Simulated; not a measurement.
The system is MnCuAs, space group P4/nmm.

```xyz
12
Lattice="3.6995 0.0000 0.0000 0.0000 7.3990 0.0000 0.0000 0.0000 6.4084" Properties=species:S:1:pos:R:3 pbc="T T T"
Mn    0.0000    1.8497    1.0511
Mn    0.0000    5.5492    1.0511
Mn    1.8497    0.0000    5.3573
Mn    1.8497    3.6995    5.3573
Cu    0.0000    0.0000    3.2042
Cu    0.0000    3.6995    3.2042
Cu    1.8497    1.8497    3.2042
Cu    1.8497    5.5492    3.2042
As    0.0000    1.8497    4.9745
As    0.0000    5.5492    4.9745
As    1.8497    0.0000    1.4339
As    1.8497    3.6995    1.4339
```

Method: PBE; plane-wave spin-polarised DFT, collinear, default PAW files, self-consistent single point. Settings: cutoff 420 eV, 10×5×6 k-mesh, Fermi-Dirac occupations, smearing width 0.1 eV, initial order antiferro q=(0,1/2,0) +-+-, supercell matrix ([1, 0, 0], [0, 2, 0], [0, 0, 1]), start orbitals atoms, starting moments 3.5 -3.5 3.5 -3.5 0 0 0 0 0 0 0 0 μB. Functional: PBE. The cell is a computed entry of a database, at its computed volume; whether it is the phase that this substance takes at low temperature was not checked, so the results belong to this structure alone.

In doubt: warnings of the run leave room for a lower electronic state, so energies may not be the lowest and differences between runs may mislead.

Q: Give the site moment at this level of theory.

Opposed moments of equal size cancel, so the cell has no net moment. Symmetry leaves 3 kinds of site among the 12 atoms, and equivalent atoms carry values of equal size. Of the site moment by atom, the largest in size is 3.35 μB, on Mn1.

Site moment by atom:

```tsv
atom	site moment (μB)
Mn1	3.35
Mn2	-3.35
Mn3	3.35
Mn4	-3.35
Cu5	0.02
Cu6	-0.02
Cu7	0.02
Cu8	-0.02
As9	-0.01
As10	0.01
As11	-0.01
As12	0.01
```

Cost of the run (SCF, PBE, spin-polarised, MnCuAs, 12 atoms, k-mesh 10×5×6, cutoff 420 eV): 70 s of wall time on 4 threads of Arm Neoverse V2, shared host.

[Logs and program files are shortened in this print: banners, set-up blocks, solver, clock and traceback lines can be left out without a mark of their own.]

[Logs are printed without paths, hosts, clocks, repeated set-up lines and the standing remarks that a program may print on its own settings, such as how far it seeks lower states.]

[Hosts, paths, dates, database ids (printed as entryN), source tags and the programs' standing remarks are cut or masked in the printed files.]

[Where a cell is said to come from a database of computed structures, the database is the Materials Project.]
